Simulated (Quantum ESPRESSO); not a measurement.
# BaCo2As2: parallel and opposed starts

Does BaCo2As2 prefer parallel or opposed moments, or none?

Main program and level: Quantum ESPRESSO 7.5; PBE; plane waves with GBRV 1.5 PBE potentials, no spin-orbit coupling.

### Step 1. The starting structure

The structure is tetragonal, space group I4/mmm (No. 139). The conventional cell has a = 4.002 Å, b = 4.002 Å, c = 12.391 Å, α = 90.00°, β = 90.00°, γ = 90.00°. Ba has 8 As at 3.43 Å and 8 Co at 3.69 Å nearest. Co has 4 As at 2.31 Å and 4 Co at 2.83 Å and 4 Ba at 3.69 Å nearest. Nearest to As lie 4 Co at 2.31 Å and 4 Ba at 3.43 Å. Farther neighbours are not listed.

Structure file:

```cif
data_structure
_symmetry_space_group_name_H-M 'P 1'
_symmetry_Int_Tables_number 1
_cell_length_a 6.8113
_cell_length_b 6.8113
_cell_length_c 6.8113
_cell_angle_alpha 145.832
_cell_angle_beta 145.832
_cell_angle_gamma 49.096
_cell_volume 99.23
loop_
_atom_site_label
_atom_site_type_symbol
_atom_site_fract_x
_atom_site_fract_y
_atom_site_fract_z
_atom_site_occupancy
Ba1 Ba 0.00000 0.00000 0.00000 1
Co2 Co 0.75000 0.25000 0.50000 1
Co3 Co 0.25000 0.75000 0.50000 1
As4 As 0.65708 0.65708 0.00000 1
As5 As 0.34292 0.34292 0.00000 1
```

The cell comes from Materials Project 2023-11-01, a database of computed structures, and need not be the stable phase.

### Step 2. Run 1 (ferro ++)

The signs are those of the starting moments on the seeded atoms, the atoms that are given a moment.

Input file pw.in:

```
&CONTROL
  calculation = 'scf'
  prefix = 'pwscf'
  outdir = './tmp'
  pseudo_dir = './pseudo'
  disk_io = 'nowf'
  tprnfor = .true.
  tstress = .true.
/
&SYSTEM
  ibrav = 0
  celldm(1) = 8
  nat = 5
  ntyp = 3
  ecutwfc = 40
  ecutrho = 280
  nbnd = 39
  occupations = 'smearing'
  smearing = 'fd'
  degauss = 0.00999582
  nspin = 2
  starting_magnetization(1) = 0
  starting_magnetization(2) = 0.1176
  starting_magnetization(3) = 0
/
&ELECTRONS
  conv_thr = 1d-08
  electron_maxstep = 150
  mixing_beta = 0.3
/
ATOMIC_SPECIES
Ba    137.3270 ba_pbe_v1.uspp.F.UPF
Co     58.9332 co_pbe_v1.2.uspp.F.UPF
As     74.9216 as_pbe_v1.uspp.F.UPF
CELL_PARAMETERS alat
  -0.4726601509553    0.4726601509553    1.4634997264498
   0.4726601509553   -0.4726601509553    1.4634997264498
   0.4726601509553    0.4726601509553   -1.4634997264498
ATOMIC_POSITIONS crystal
Ba      0.0000000000    0.0000000000    0.0000000000
Co      0.7500000000    0.2500000000    0.5000000000
Co      0.2500000000    0.7500000000    0.5000000000
As      0.6570818800    0.6570818800    0.0000000000
As      0.3429181200    0.3429181200    0.0000000000
K_POINTS automatic
10 10 10 0 0 0
```

Command:

```
> OMP_NUM_THREADS=1 mpirun -n 4 pw.x -nk 4 -in pw.in > pw.out
```

The log of the run:

```text
Program PWSCF v.7.5 starts

     Message from routine setup:
     using ibrav=0 with symmetry is DISCOURAGED, use correct ibrav instead

     K-points division:     npool     =       4
     Subspace diagonalization in iterative solution of the eigenvalue problem:

     G-vector sticks info
     --------------------
     sticks:   dense  smooth     PW     G-vecs:    dense   smooth      PW
     Sum        2791    1583    561                53007    22875    4781

     Using Slab Decomposition

     bravais-lattice index     =            0
     lattice parameter (alat)  =       8.0000  a.u.
     unit-cell volume          =     669.6079 (a.u.)^3
     number of atoms/cell      =            5
     number of atomic types    =            3
     number of electrons       =        54.00
     number of Kohn-Sham states=           39
     kinetic-energy cutoff     =      40.0000  Ry
     charge density cutoff     =     280.0000  Ry
     scf convergence threshold =      1.0E-08
     mixing beta               =       0.3000
     number of iterations used =            8  plain     mixing
     Exchange-correlation= SLA  PW   PBE  PBE
                           (   1   4   3   4   0   0   0)

     celldm(1)=   8.000000  celldm(2)=   0.000000  celldm(3)=   0.000000
     celldm(4)=   0.000000  celldm(5)=   0.000000  celldm(6)=   0.000000

     crystal axes: (cart. coord. in units of alat)
               a(1) = (  -0.472660   0.472660   1.463500 )
               a(2) = (   0.472660  -0.472660   1.463500 )
               a(3) = (   0.472660   0.472660  -1.463500 )

     reciprocal axes: (cart. coord. in units 2 pi/alat)
               b(1) = ( -0.000000  1.057843  0.341647 )
               b(2) = (  1.057843 -0.000000  0.341647 )
               b(3) = (  1.057843  1.057843  0.000000 )

     PseudoPot. # 1 for Ba read from file:
     ba_pbe_v1.uspp.F.UPF
     Pseudo is Ultrasoft + core correction, Zval = 10.0
     Generated by new atomic code, or converted to UPF format
     Using radial grid of  907 points,  7 beta functions with:
                l(1) =   0
                l(2) =   0
                l(3) =   1
                l(4) =   1
                l(5) =   2
                l(6) =   2
                l(7) =   3
     Q(r) pseudized with  6 coefficients,  rinner =    1.700   1.700   1.700
                                                       1.700   1.700   1.700
                                                       1.700

     PseudoPot. # 2 for Co read from file:
     co_pbe_v1.2.uspp.F.UPF
     Pseudo is Ultrasoft + core correction, Zval = 17.0
     Generated by new atomic code, or converted to UPF format
     Using radial grid of  863 points,  6 beta functions with:
                l(1) =   0
                l(2) =   0
                l(3) =   1
                l(4) =   1
                l(5) =   2
                l(6) =   2
     Q(r) pseudized with  8 coefficients,  rinner =    1.200   1.200   1.200
                                                       1.200   1.200

     PseudoPot. # 3 for As read from file:
     as_pbe_v1.uspp.F.UPF
     Pseudo is Ultrasoft + core correction, Zval =  5.0
     Generated by new atomic code, or converted to UPF format
     Using radial grid of  875 points,  6 beta functions with:
                l(1) =   0
                l(2) =   0
                l(3) =   1
                l(4) =   1
                l(5) =   2
                l(6) =   2
     Q(r) pseudized with  8 coefficients,  rinner =    1.300   1.300   1.300
                                                       1.300   1.300

     atomic species   valence    mass     pseudopotential
     Ba               10.00   137.32700     Ba( 1.00)
     Co               17.00    58.93320     Co( 1.00)
     As                5.00    74.92160     As( 1.00)

     Starting magnetic structure
     atomic species   magnetization
     Ba              0.000
     Co              0.118
     As              0.000

     16 Sym. Ops., with inversion, found

   Cartesian axes

     site n.     atom                  positions (alat units)
         1        Ba     tau(   1) = (   0.0000000   0.0000000   0.0000000  )
         2        Co     tau(   2) = (   0.0000000   0.4726602   0.7317499  )
         3        Co     tau(   3) = (   0.4726602   0.0000000   0.7317499  )
         4        As     tau(   4) = (  -0.0000000   0.0000000   1.9232783  )
         5        As     tau(   5) = (   0.0000000   0.0000000   1.0037211  )

     number of k points=   102  Fermi-Dirac smearing, width (Ry)=  0.0100

     Number of k-points >= 100: set verbosity='high' to print them.

     Dense  grid:    53007 G-vectors     FFT dimensions: (  72,  72,  72)

     Smooth grid:    22875 G-vectors     FFT dimensions: (  54,  54,  54)

     Check: negative core charge=   -0.000011
     Generating pointlists ...
     new r_m :   0.3347 (alat units)  2.6773 (a.u.) for type    1
     new r_m :   0.2249 (alat units)  1.7996 (a.u.) for type    2
     new r_m :   0.2249 (alat units)  1.7996 (a.u.) for type    3

     Initial potential from superposition of free atoms

     starting charge      51.9845, renormalised to      54.0000

     negative rho (up, down):  4.902E-02 4.902E-02
     Starting wfcs are   47 randomized atomic wfcs

     Self-consistent Calculation

     iteration #  1     ecut=    40.00 Ry     beta= 0.30
     Davidson diagonalization with overlap
     ethr =  1.00E-02,  avg # of iterations =  4.0

     negative rho (up, down):  4.502E-02 4.460E-02

     total energy              =    -739.45912809 Ry
     estimated scf accuracy    <      22.43251471 Ry

     total magnetization       =     2.29 Bohr mag/cell
     absolute magnetization    =     2.97 Bohr mag/cell

     iteration #  2     ecut=    40.00 Ry     beta= 0.30
     Davidson diagonalization with overlap
     ethr =  1.00E-02,  avg # of iterations =  3.0

     negative rho (up, down):  4.438E-02 4.401E-02

     total energy              =    -747.00987399 Ry
     estimated scf accuracy    <      31.67261430 Ry

     total magnetization       =     0.16 Bohr mag/cell
     absolute magnetization    =     0.22 Bohr mag/cell

     iteration #  3     ecut=    40.00 Ry     beta= 0.30
     Davidson diagonalization with overlap
     ethr =  1.00E-02,  avg # of iterations =  2.0

     negative rho (up, down):  4.400E-02 4.371E-02

     total energy              =    -747.26955337 Ry
     estimated scf accuracy    <       5.08130856 Ry

     total magnetization       =     0.56 Bohr mag/cell
     absolute magnetization    =     0.87 Bohr mag/cell

     [... further iterations left out ...]

     iteration # 17     ecut=    40.00 Ry     beta= 0.30
     Davidson diagonalization with overlap
     ethr =  3.38E-09,  avg # of iterations =  4.6

     negative rho (up, down):  4.255E-02 4.267E-02

     total energy              =    -748.01923899 Ry
     estimated scf accuracy    <       0.00000042 Ry

     total magnetization       =     0.84 Bohr mag/cell
     absolute magnetization    =     0.92 Bohr mag/cell

     iteration # 18     ecut=    40.00 Ry     beta= 0.30
     Davidson diagonalization with overlap
     ethr =  7.76E-10,  avg # of iterations =  2.6

     negative rho (up, down):  4.255E-02 4.267E-02

     total energy              =    -748.01923981 Ry
     estimated scf accuracy    <       0.00000039 Ry

     total magnetization       =     0.83 Bohr mag/cell
     absolute magnetization    =     0.92 Bohr mag/cell

     iteration # 19     ecut=    40.00 Ry     beta= 0.30
     Davidson diagonalization with overlap
     ethr =  7.24E-10,  avg # of iterations =  1.1

     negative rho (up, down):  4.255E-02 4.267E-02

     total energy              =    -748.01923983 Ry
     estimated scf accuracy    <       0.00000002 Ry

     total magnetization       =     0.83 Bohr mag/cell
     absolute magnetization    =     0.92 Bohr mag/cell

     iteration # 20     ecut=    40.00 Ry     beta= 0.30
     Davidson diagonalization with overlap
     ethr =  4.50E-11,  avg # of iterations =  2.9

     negative rho (up, down):  4.255E-02 4.267E-02

     Magnetic moment per site  (integrated on atomic sphere of radius R)
     atom   1 (R=0.335)  charge=  7.9681  magn=  0.0091
     atom   2 (R=0.225)  charge= 15.2620  magn=  0.4105
     atom   3 (R=0.225)  charge= 15.2620  magn=  0.4105
     atom   4 (R=0.225)  charge=  2.3918  magn= -0.0024
     atom   5 (R=0.225)  charge=  2.3918  magn= -0.0024

     End of self-consistent calculation

     Number of k-points >= 100: set verbosity='high' to print the bands.

     the Fermi energy is    11.4127 ev

!    total energy              =    -748.01923984 Ry
     estimated scf accuracy    <          3.2E-09 Ry
     smearing contrib. (-TS)   =      -0.01810332 Ry
     internal energy E=F+TS    =    -748.00113653 Ry

     The total energy is F=E-TS. E is the sum of the following terms:
     one-electron contribution =    -602.43170559 Ry
     hartree contribution      =     325.90521452 Ry
     xc contribution           =    -156.53202525 Ry
     ewald contribution        =    -314.94262020 Ry

     total magnetization       =     0.83 Bohr mag/cell
     absolute magnetization    =     0.92 Bohr mag/cell

     convergence has been achieved in  20 iterations

     negative rho (up, down):  4.255E-02 4.267E-02

     Forces acting on atoms (cartesian axes, Ry/au):

     atom    1 type  1   force =     0.00000000    0.00000000    0.00000000
     atom    2 type  2   force =     0.00000000    0.00000000   -0.00000000
     atom    3 type  2   force =     0.00000000    0.00000000    0.00000000
     atom    4 type  3   force =    -0.00000000   -0.00000000   -0.02627739
     atom    5 type  3   force =     0.00000000    0.00000000    0.02627739

     Total force =     0.037162     Total SCF correction =     0.000049

     Computing stress (Cartesian axis) and pressure

     negative rho (up, down):  4.255E-02 4.267E-02
          total   stress  (Ry/bohr**3)                   (kbar)     P=       19.98
   0.00011981  -0.00000000  -0.00000000           17.62       -0.00       -0.00
   0.00000000   0.00011981  -0.00000000            0.00       17.62       -0.00
   0.00000000  -0.00000000   0.00016789            0.00       -0.00       24.70

=------------------------------------------------------------------------------=
   JOB DONE.
=------------------------------------------------------------------------------=
```

Elapsed: 10 min, on 4 MPI ranks of Arm Neoverse V1, shared host; peak memory 1.1 GiB; 41 min of CPU time.

Spin moment in the atom's sphere by atom:

```csv
atom,spin moment in the atom's sphere (μB)
Ba1,0.009
Co2,0.410
Co3,0.410
As4,-0.002
As5,-0.002
```

Read from the output:

* smearing term TS: 0.2463 eV
* pressure: 1.998 GPa
* magnetization: 0.833 μB
* absolute magnetization: 0.917 μB
* final state: ferromagnetic

(Part 1 of 2 ends here.)

[Logs and program files are shortened in this print: banners, set-up blocks, solver, clock and traceback lines can be left out without a mark of their own.]

[Logs are printed without paths, hosts, clocks, repeated set-up lines and the standing remarks that a program may print on its own settings, such as how far it seeks lower states.]

[Hosts, paths, dates, database ids (printed as entryN), source tags and the programs' standing remarks are cut or masked in the printed files.]

[Where a cell is said to come from a database of computed structures, the database is the Materials Project.]
